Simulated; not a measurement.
## Tc of Pd (Fm-3m) from its phonons

Aim: the phonon-mediated transition temperature of Pd (Fm-3m) at ambient pressure, over a range of μ*. The cell shown first is a relaxed one, from steps not shown here.

Method: DFT PBE, scalar-relativistic, plane waves, PAW.

## Step 1: The cell after earlier relaxation steps

It takes space group Fm-3m (No. 225, cubic). The conventional cell has a = 3.945 Å, b = 3.945 Å, c = 3.945 Å, α = 90.00°, β = 90.00°, γ = 90.00°. Nearest to Pd lie 12 Pd at 2.79 Å.

Structure file:

```cif
data_structure
_symmetry_space_group_name_H-M 'P 1'
_symmetry_Int_Tables_number 1
_cell_length_a 2.7893
_cell_length_b 2.7893
_cell_length_c 2.7893
_cell_angle_alpha 60.000
_cell_angle_beta 60.000
_cell_angle_gamma 60.000
_cell_volume 15.35
loop_
_atom_site_label
_atom_site_type_symbol
_atom_site_fract_x
_atom_site_fract_y
_atom_site_fract_z
_atom_site_occupancy
Pd1 Pd 0.00000 0.00000 0.00000 1
```

## Step 2: Resistivity: q 6×6×6, k 18×18×18, scattering 24×24×24

The run that gives the couplings also evaluates McMillan's and Allen and Dynes's formulas and, where asked, the Eliashberg equations, over a range of μ*.

input.yaml reads:

```yaml
crystal:
  lattice:
    - [0.0, 1.9723277904, 1.9723277904]
    - [1.9723277904, 0.0, 1.9723277904]
    - [1.9723277904, 1.9723277904, 0.0]
  atoms:
    - { symbol: Pd, position: [0.0, 0.0, 0.0] }
kpoints:
  mp_grid: { grid: [18, 18, 18] }
hamiltonian:
  xc: pbe
scf:
  occupations: { method: methfessel_paxton, width: 0.2 }
output:
  eigenvalues: true
phonons:
  method: dfpt
  qmesh: [6, 6, 6]
  temperatures: { t_max: 1000, t_step: 50 }
  qpath:
    path:
      - [[0.0, 0.0, 0.0], [0.5, 0.0, 0.5], [0.625, 0.25, 0.625]]
      - [[0.375, 0.375, 0.75], [0.0, 0.0, 0.0], [0.5, 0.5, 0.5], [0.5, 0.25, 0.75], [0.5, 0.0, 0.5]]
    npoints: 6
  electrical_resistivity:
    mesh: [24, 24, 24]
    temperatures: [20.0, 50.0, 80.0, 100.0, 150.0, 200.0, 273.0, 300.0, 400.0, 500.0, 600.0, 800.0]
  superconductivity: { mesh: [24, 24, 24] }
```

Command:

```console
> dft run input.yaml --threads 16 --pin off --max-ram 122880MiB --backend cuda --events-out ev --progress --plain --runs-dir out
```

Numbers of over 12 decimals in the logs are rounded to 6 here.

Output:

```text
Engine: dft, aarch64-unknown-linux-gnu
Pseudopotentials: kind: paw
Pseudopotential: Pd, paw, valence charge 18, recommended cutoff 420 eV (normal), Pd.paw
Functional definition: PBE
  parameter kappa = 0.804
  parameter beta = 0.066725
  exchange = pbe_x(kappa = kappa, mu = beta*pi^2/3)
  correlation = pbe_c(beta = beta)
[...]
Crystal: 1 atoms, lattice volume = 15.345 Å³
Basis set: ecut = 420 eV, 307 PW (Γ), exchange–correlation on 40×40×40 points (8 copies of the dense FFT grid, shifted against one another)
Bands: 13, of which v1, the nominal top of the filled ones, is band 9 counted from 1 (8 counted from 0)
Symmetry: 48 space group operations
k-points: 195 of 5832
Non-local potential: Pd, projectors of the file, l = 0: 2, l = 1: 2, l = 2: 2, l = 3: 1
PAW form: soft (Blöchl's): semilocal exchange-correlation on the pseudo side does not see the compensation charge
PAW one-centre angular grid: Pd, 590 points (default); XC on 64 Gauss nodes
Initial density: superposition of atomic densities (neutral atoms: chi_scale 0, normalization atom), corrected by the library's trained network
Initial wavefunctions: pseudopotential atomic-orbital guess
[...]
Functional: x = pbe(κ = 0.804, μ = 0.219515), c = pbe(β = 0.066725)
SCF iter   1: F=—  HF=-6972.852714 eV  |F-HF|=—  |Δ(HF+E_count)|=         —  Δρ=4.61e-3  dr2=1.10e-3  ethr=1.77e-3  ⟨swp⟩=4.7  Hψ=13874  notcnv=0
preconditioner: auto → none  [metal: Δε(μ)=0.005 eV  Ē_g=13.833 eV  σ=0.200 eV  W_gap=0.02  n_scr=8 (ndim 8)  ℏωp=30.0 eV  f_vac=0.000  D(μ)=2.43/eV (n_scr^D=50)  sad-step TF]
SCF iter   2: F=—  HF=-6972.852758 eV  |F-HF|=—  |Δ(HF+E_count)|=   4.47e-5  S|Δr|=    0.00e0  Δρ=2.33e-3  dr2=1.97e-4  ethr=6.10e-6  ⟨swp⟩=1.4  Hψ=4347  notcnv=0
[...]
SCF iter   7: F=-6972.852923 eV  HF=-6972.852923 eV  |F-HF|=1.82e-12  |Δ(HF+E_count)|=  1.90e-10  S|Δr|=    0.00e0  Δρ=2.08e-7  dr2=2.17e-12  ethr=1.00e-12  ⟨swp⟩=3.2  Hψ=11306  notcnv=0
SCF 1 converged in 7 iterations: F = -6972.852923 eV  dr2 = 2.17e-12
  greatest PAW one-centre occupation: 0.999 electrons in one spin orbital (limit 2), on the Pd atom at site 0 (counted from 0), in its partial waves of l = 0
[...]
NSCF: frozen V_eff on 195 k-points, pencils in batches of 32, up to order 52
[...]
NSCF: frozen V_eff on 195 k-points
[...]
DFPT response loops at q = (0, 0, 0) (fractional): preconditioner auto → Kerker (q_TF=auto, 2.802 Å⁻¹) (partly filled bands, converged f_vac=0.000); β = 1.00, the filter's whole step (`scf.mixing.beta` (0.50) is not read by the response loops under this deck's `scf.mixing.preconditioner`; to damp them name `kerker` or `kerker_dos`, under which they read `scf.mixing.beta`, and type it under 1.00, their step now; both keys bind the ground state too); Anderson in place of MSR1; while a model of the screening serves, it and β = 1 on shorter waves in the place of filter and β
[...]
NSCF: frozen V_eff on 195 k-points
[...]
DFPT response loops at q = (0, 0, 0.166667) (fractional): mixed as the last ones told, above
[...]
DFPT response loops at q = (0, 0, 0.333333) (fractional): mixed as the last ones told, above
[...]
DFPT response loops at q = (0, 0, -0.5) (fractional): mixed as the last ones told, above
[...]
DFPT response loops at q = (0, 0.166667, 0.166667) (fractional): mixed as the last ones told, above
[...]
DFPT response loops at q = (0, 0.166667, 0.333333) (fractional): mixed as the last ones told, above
[...]
DFPT response loops at q = (0, 0.166667, -0.5) (fractional): mixed as the last ones told, above
[...]
DFPT response loops at q = (0, 0.166667, -0.333333) (fractional): mixed as the last ones told, above
[...]
DFPT response loops at q = (0, 0.166667, -0.166667) (fractional): mixed as the last ones told, above
[...]
DFPT response loops at q = (0, 0.333333, 0.333333) (fractional): mixed as the last ones told, above
[...]
DFPT response loops at q = (0, 0.333333, -0.5) (fractional): mixed as the last ones told, above
[...]
DFPT response loops at q = (0, 0.333333, -0.333333) (fractional): mixed as the last ones told, above
[...]
SCF 2 converged in 7 iterations: F = -6972.852923 eV  dr2 = 2.22e-12
[...]
SCF converged after 7 iterations
[...]
Hall coefficient in a weak field at 50 K (a third of the trace): -4.145e-11 m³/C (as a tensor it moves by 8.0 % between the two finest meshes); by each state's relaxation time: -3.500e-11 m³/C; by a constant relaxation time: -1.395e-10 m³/C
  mean free path at 80 K (of a tensor a third of its trace): 40.5 nm by what each carries, 24.0 by the Fermi surface alone
  Hall coefficient in a weak field at 80 K (a third of the trace): -2.769e-11 m³/C (as a tensor it moves by 18.9 % between the two finest meshes); by each state's relaxation time: -2.471e-11 m³/C; by a constant relaxation time: -1.393e-10 m³/C
  mean free path at 100 K (of a tensor a third of its trace): 26.5 nm by what each carries, 16.5 by the Fermi surface alone
  Hall coefficient in a weak field at 100 K (a third of the trace): -2.345e-11 m³/C (as a tensor it moves by 24.4 % between the two finest meshes); by each state's relaxation time: -2.172e-11 m³/C; by a constant relaxation time: -1.391e-10 m³/C
  mean free path at 150 K (of a tensor a third of its trace): 14.7 nm by what each carries, 9.41 by the Fermi surface alone
  Hall coefficient in a weak field at 150 K (a third of the trace): -2.009e-11 m³/C (as a tensor it moves by 31.0 % between the two finest meshes); by each state's relaxation time: -1.960e-11 m³/C; by a constant relaxation time: -1.390e-10 m³/C
  mean free path at 200 K (of a tensor a third of its trace): 10.6 nm by what each carries, 6.73 by the Fermi surface alone
  Hall coefficient in a weak field at 200 K (a third of the trace): -2.045e-11 m³/C (as a tensor it moves by 30.7 % between the two finest meshes); by each state's relaxation time: -2.036e-11 m³/C; by a constant relaxation time: -1.388e-10 m³/C
  mean free path at 273 K (of a tensor a third of its trace): 7.92 nm by what each carries, 4.85 by the Fermi surface alone
  Hall coefficient in a weak field at 273 K (a third of the trace): -2.335e-11 m³/C (as a tensor it moves by 25.3 % between the two finest meshes); by each state's relaxation time: -2.346e-11 m³/C; by a constant relaxation time: -1.387e-10 m³/C
  mean free path at 300 K (of a tensor a third of its trace): 7.34 nm by what each carries, 4.42 by the Fermi surface alone
  Hall coefficient in a weak field at 300 K (a third of the trace): -2.486e-11 m³/C (as a tensor it moves by 22.9 % between the two finest meshes); by each state's relaxation time: -2.500e-11 m³/C; by a constant relaxation time: -1.386e-10 m³/C
  mean free path at 400 K (of a tensor a third of its trace): 6.09 nm by what each carries, 3.38 by the Fermi surface alone
  Hall coefficient in a weak field at 400 K (a third of the trace): -3.238e-11 m³/C (as a tensor it moves by 19.5 % between the two finest meshes); by each state's relaxation time: -3.249e-11 m³/C; by a constant relaxation time: -1.383e-10 m³/C
  mean free path at 500 K (of a tensor a third of its trace): 5.82 nm by what each carries, 2.81 by the Fermi surface alone
  Hall coefficient in a weak field at 500 K (a third of the trace): -4.883e-11 m³/C (as a tensor it moves by 12.8 % between the two finest meshes); by each state's relaxation time: -4.672e-11 m³/C; by a constant relaxation time: -1.378e-10 m³/C
  mean free path at 600 K (of a tensor a third of its trace): 6.10 nm by what each carries, 2.47 by the Fermi surface alone
  Hall coefficient in a weak field at 600 K (a third of the trace): -7.376e-11 m³/C (as a tensor it moves by 10.9 % between the two finest meshes); by each state's relaxation time: -6.703e-11 m³/C; by a constant relaxation time: -1.372e-10 m³/C
  mean free path at 800 K (of a tensor a third of its trace): 7.56 nm by what each carries, 2.12 by the Fermi surface alone
  Hall coefficient in a weak field at 800 K (a third of the trace): -1.445e-10 m³/C (as a tensor it moves by 10.2 % between the two finest meshes); by each state's relaxation time: -1.222e-10 m³/C; by a constant relaxation time: -1.353e-10 m³/C
  the resistivity times a path that all electrons share, by the Fermi surface of the deck's mesh alone (a third of the trace): 4.244e-16 Ω·m²
  not converged in the mesh (λ; λ_tr; the resistivity at 20 K by 7.44 %; the resistivity at 50 K by 10.31 %; the resistivity at 80 K by 11.06 %; the resistivity at 100 K by 11.00 %; the resistivity at 150 K by 10.29 %; the resistivity at 200 K by 9.58 %; the resistivity at 273 K by 8.87 %; the resistivity at 300 K by 8.71 %; the resistivity at 400 K by 8.38 %; the resistivity at 500 K by 7.98 %; the resistivity at 60 [...]
  vibrations of 216 cells: unjudged by the run; compare a larger repeat
  the changes of the potential over all sites missed a rigid shift's by 0.00 % (the site terms' by 0.00 %)
  at the force constants' own smearing the fine mesh and the k-points of their solves give squared frequencies that differ by 3.9 % of the larger at the most, at (0, 0.3333, -0.3333)
--- Superconductivity: potentials and phonons of a 6×6×6 supercell ---
           mesh         λ    ħω_log (meV)  μ* declared at (meV)
       24×24×24    0.3605          12.070               14.370
       12×12×12    0.3815          12.323               14.540
          6×6×6    0.3034          13.242               15.014
  λ by the species' shares of the modes' patterns: Pd 0.3605
  with the Fermi level up to 26.7 meV (the hardest mode) off, states and modes as they are: density of states 1.1862 to 1.7922 /eV of one spin and cell, λ 0.3141 to 0.4216
  transition temperature on the deck's mesh (K), isotropic and anisotropic, restricted to the Fermi surface (FSR) and over the full bandwidth (FBW), and the last with the density of states resolved in a narrower window:
        μ*   McMillan   Allen–Dynes      iso. FSR      iso. FBW    aniso. FSR    aniso. FBW  narrow window
      0.08      0.534         0.542         0.484         0.486         0.755         0.758          0.756
      0.10      0.307         0.311         0.269         0.270         0.484         0.485          0.485
      0.12      0.156         0.157         0.133         0.133         0.292         0.292          0.292
      0.13      0.104         0.105    none_found    none_found         0.221         0.221          0.221
      0.14      0.066         0.067    none_found    none_found         0.164         0.164          0.164
      0.16      0.022         0.022    none_found    none_found    none_found    none_found     none_found
      0.20      0.001         0.001    none_found    none_found    none_found    none_found     none_found
  none_found: no transition down to 0.1 K
  isotope coefficients −∂ln Tc/∂ln M under μ* = 0.13, the force constants as they are, of the isotropic transitions restricted to the Fermi surface and over the full bandwidth: Pd - and -
  gaps at the Fermi level over the full bandwidth under μ* = 0.1, 0.121 K: 0.029 to 0.204 meV
  gaps at the Fermi level over the full bandwidth under μ* = 0.13, 0.055 K: 0.010 to 0.099 meV
  not converged in the mesh (λ, the transition temperature): between neighbouring meshes, the two finest first, λ moves by 5.81 % and 20.47 % and the anisotropic transition temperature over the full bandwidth at μ* = 0.13 by 83.92 % and 55.09 %; converged means that the two finest part by at most 2.00 % and 5.00 %
  vibrations of 216 cells: unjudged by the run; compare a larger repeat
  the changes of the potential over all sites missed a rigid shift's by 0.00 % (the site terms' by 0.00 %)
  at the force constants' own smearing the fine mesh and the k-points of their solves give squared frequencies that differ by 3.9 % of the larger at the most, at (0, 0.3333, -0.3333)
```

Elapsed: 65 s, on 1 × NVIDIA GB200 with 16 threads of Arm Neoverse V2, shared host; peak memory 4.5 GiB.

In the SCF lines HF is the Harris–Foulkes energy and dr2 the Hartree energy of the density residual, in eV; the loop may stop once dr2 is under the threshold and the program's other checks hold. Hψ counts applications of the Hamiltonian.

This step gave:

- volume per atom: 15.35 Å³/atom
- metallic on mesh: yes
- gap on the k-mesh: 0 eV
- zero-point energy: 0.02581 eV/cell
- share of imaginary modes in the plain interpolation between solved wavevectors: 0
- highest frequency, solved or plainly interpolated: 216 cm⁻¹
- Debye temperature (second moment): 270 K
- resistivity at 300 K: 9.604 μΩ cm
- coupling constant λ: 0.3605
- density of states at the Fermi level: 1.382 states/eV a spin and cell
- log mean phonon energy ħω_log: 12.07 meV
- transport coupling constant λ_tr: 0.4785, 0.4785, 0.4785 (xx, yy, zz)
- Drude plasma energy: 7.145, 7.145, 7.145 eV (xx, yy, zz)
- resistivity times mean free path: 4.244, 4.244, 4.244 × 10⁻¹⁶ Ω m² (xx, yy, zz)
- second-moment phonon energy ħω₂: 14.37 meV
- coupling λ by branch: 0.214, 0.102, 0.0446 (branches by rank of frequency)

An empty cell: under 1 mK by a formula, or no transition down to the floor of the Eliashberg search. Transition temperatures:

```csv
μ*,McMillan Tc (K),Allen–Dynes Tc (K),isotropic Fermi-surface Tc (K),isotropic full bandwidth Tc (K),anisotropic Fermi-surface Tc (K),anisotropic full bandwidth Tc (K),anisotropic narrow window Tc (K)
0.08,0.534,0.542,0.484,0.486,0.755,0.758,0.756
0.1,0.307,0.311,0.269,0.27,0.484,0.485,0.485
0.12,0.156,0.157,0.133,0.133,0.292,0.292,0.292
0.13,0.104,0.105,-,-,0.221,0.221,0.221
0.14,0.0661,0.0668,-,-,0.164,0.164,0.164
0.16,0.0218,0.022,-,-,-,-,-
0.2,-,-,-,-,-,-,-
```

## Step 3: Electron–phonon run: q 6×6×6, k 24×24×24, scattering 32×32×32

The next rung changes the k mesh of the density and its response; the scattering mesh, which samples the Fermi surface.

Changes to input.yaml since step 2:

```diff
@@ -8,3 +8,3 @@
 kpoints:
-  mp_grid: { grid: [18, 18, 18] }
+  mp_grid: { grid: [24, 24, 24] }
 hamiltonian:
@@ -25,4 +25,4 @@
   electrical_resistivity:
-    mesh: [24, 24, 24]
+    mesh: [32, 32, 32]
     temperatures: [20.0, 50.0, 80.0, 100.0, 150.0, 200.0, 273.0, 300.0, 400.0, 500.0, 600.0, 800.0]
-  superconductivity: { mesh: [24, 24, 24] }
+  superconductivity: { mesh: [32, 32, 32] }
```

Output:

```text
[...]
Crystal: 1 atoms, lattice volume = 15.345 Å³
Basis set: ecut = 420 eV, 307 PW (Γ), exchange–correlation on 40×40×40 points (8 copies of the dense FFT grid, shifted against one another)
Bands: 13, of which v1, the nominal top of the filled ones, is band 9 counted from 1 (8 counted from 0)
Symmetry: 48 space group operations
k-points: 413 of 13824
[...]
SCF iter   1: F=—  HF=-6972.850546 eV  |F-HF|=—  |Δ(HF+E_count)|=         —  Δρ=4.51e-3  dr2=1.39e-3  ethr=1.77e-3  ⟨swp⟩=4.8  Hψ=29492  notcnv=0
[...]
SCF iter   2: F=—  HF=-6972.850557 eV  |F-HF|=—  |Δ(HF+E_count)|=   1.01e-5  S|Δr|=    0.00e0  Δρ=2.19e-3  dr2=2.02e-4  ethr=7.72e-6  ⟨swp⟩=1.4  Hψ=9165  notcnv=0
[...]
SCF iter   7: F=-6972.850724 eV  HF=-6972.850724 eV  |F-HF|=1.82e-12  |Δ(HF+E_count)|=  4.91e-11  S|Δr|=    0.00e0  Δρ=1.09e-7  dr2=4.72e-13  ethr=1.00e-12  ⟨swp⟩=5.0  Hψ=20292  notcnv=0
SCF 1 converged in 7 iterations: F = -6972.850724 eV  dr2 = 4.72e-13
[...]
NSCF: frozen V_eff on 413 k-points, pencils in batches of 32, up to order 52
[...]
NSCF: frozen V_eff on 413 k-points
[...]
SCF 2 converged in 7 iterations: F = -6972.850724 eV  dr2 = 4.81e-13
[...]
SCF converged after 7 iterations
[...]
vibrations of 216 cells: unjudged by the run; compare a larger repeat
[...]
--- Superconductivity: potentials and phonons of a 6×6×6 supercell ---
           mesh         λ    ħω_log (meV)  μ* declared at (meV)
       32×32×32    0.3594          11.887               14.237
       16×16×16    0.3655          11.952               14.232
          8×8×8    0.3543          12.464               14.580
  λ by the species' shares of the modes' patterns: Pd 0.3594
[...]
0.08      0.517         0.525         0.467         0.469         0.732         0.734          0.733
      0.10      0.296         0.300         0.259         0.259         0.469         0.469          0.469
      0.12      0.149         0.151         0.127         0.127         0.282         0.282          0.282
      0.13      0.099         0.101    none_found    none_found         0.213         0.213          0.213
      0.14      0.063         0.064    none_found    none_found         0.158         0.157          0.158
      0.16      0.020         0.021    none_found    none_found    none_found    none_found     none_found
      0.20      0.001         0.001    none_found    none_found    none_found    none_found     none_found
  none_found: no transition down to 0.1 K
[...]
not converged in the mesh (the transition temperature): between neighbouring meshes, the two finest first, λ moves by 1.69 % and 3.06 % and the anisotropic transition temperature over the full bandwidth at μ* = 0.13 by 20.56 % and 41.20 %; converged means that the two finest part by at most 2.00 % and 5.00 %
  vibrations of 216 cells: unjudged by the run; compare a larger repeat
[...]
```

It took 2.1 min on 1 × NVIDIA GB200 with 16 threads; peak memory 11 GiB.

Numbers from this step:

```yaml
zero_point_energy: 0.02564 eV/cell
highest_frequency_solved_or_plainly_interpolated: 215.5 cm⁻¹
debye_temperature_second_moment: 269 K
resistivity_at_300_k: 9.914 μΩ cm
coupling_constant_lambda: 0.3594
density_of_states_at_the_fermi_level: 1.372 states/eV a spin and cell
log_mean_phonon_energy_omega_log: 11.89 meV
transport_coupling_constant_lambda_tr: 0.479, 0.479, 0.479 (xx, yy, zz)
drude_plasma_energy: 7.034, 7.034, 7.034 eV (xx, yy, zz)
resistivity_times_mean_free_path: 4.304, 4.304, 4.304 × 10⁻¹⁶ Ω m² (xx, yy, zz)
second_moment_phonon_energy_omega: 14.24 meV
coupling_lambda_by_branch: 0.215, 0.101, 0.0438 (branches by rank of frequency)
```

An empty cell: under 1 mK by a formula, or no transition down to the floor of the Eliashberg search. Transition temperatures:

```csv
μ*,McMillan Tc (K),Allen–Dynes Tc (K),isotropic Fermi-surface Tc (K),isotropic full bandwidth Tc (K),anisotropic Fermi-surface Tc (K),anisotropic full bandwidth Tc (K),anisotropic narrow window Tc (K)
0.08,0.517,0.525,0.467,0.469,0.732,0.734,0.733
0.1,0.296,0.3,0.259,0.259,0.469,0.469,0.469
0.12,0.149,0.151,0.127,0.127,0.282,0.282,0.282
0.13,0.0995,0.101,-,-,0.213,0.213,0.213
0.14,0.0629,0.0636,-,-,0.158,0.157,0.158
0.16,0.0205,0.0207,-,-,-,-,-
0.2,-,-,-,-,-,-,-
```

For the log mean phonon energy ħω_log, step 2 gave 12.1 meV; this run, with k-mesh 24×24×24 and scattering mesh 32×32×32, gives 11.9 meV.

(Part 1 of 2 ends here.)

[Logs are printed without paths, hosts, clocks, repeated set-up lines and the standing remarks that a program may print on its own settings, such as how far it seeks lower states.]

[Hosts, paths, dates, database ids (printed as entryN), source tags and the programs' standing remarks are cut or masked in the printed files.]
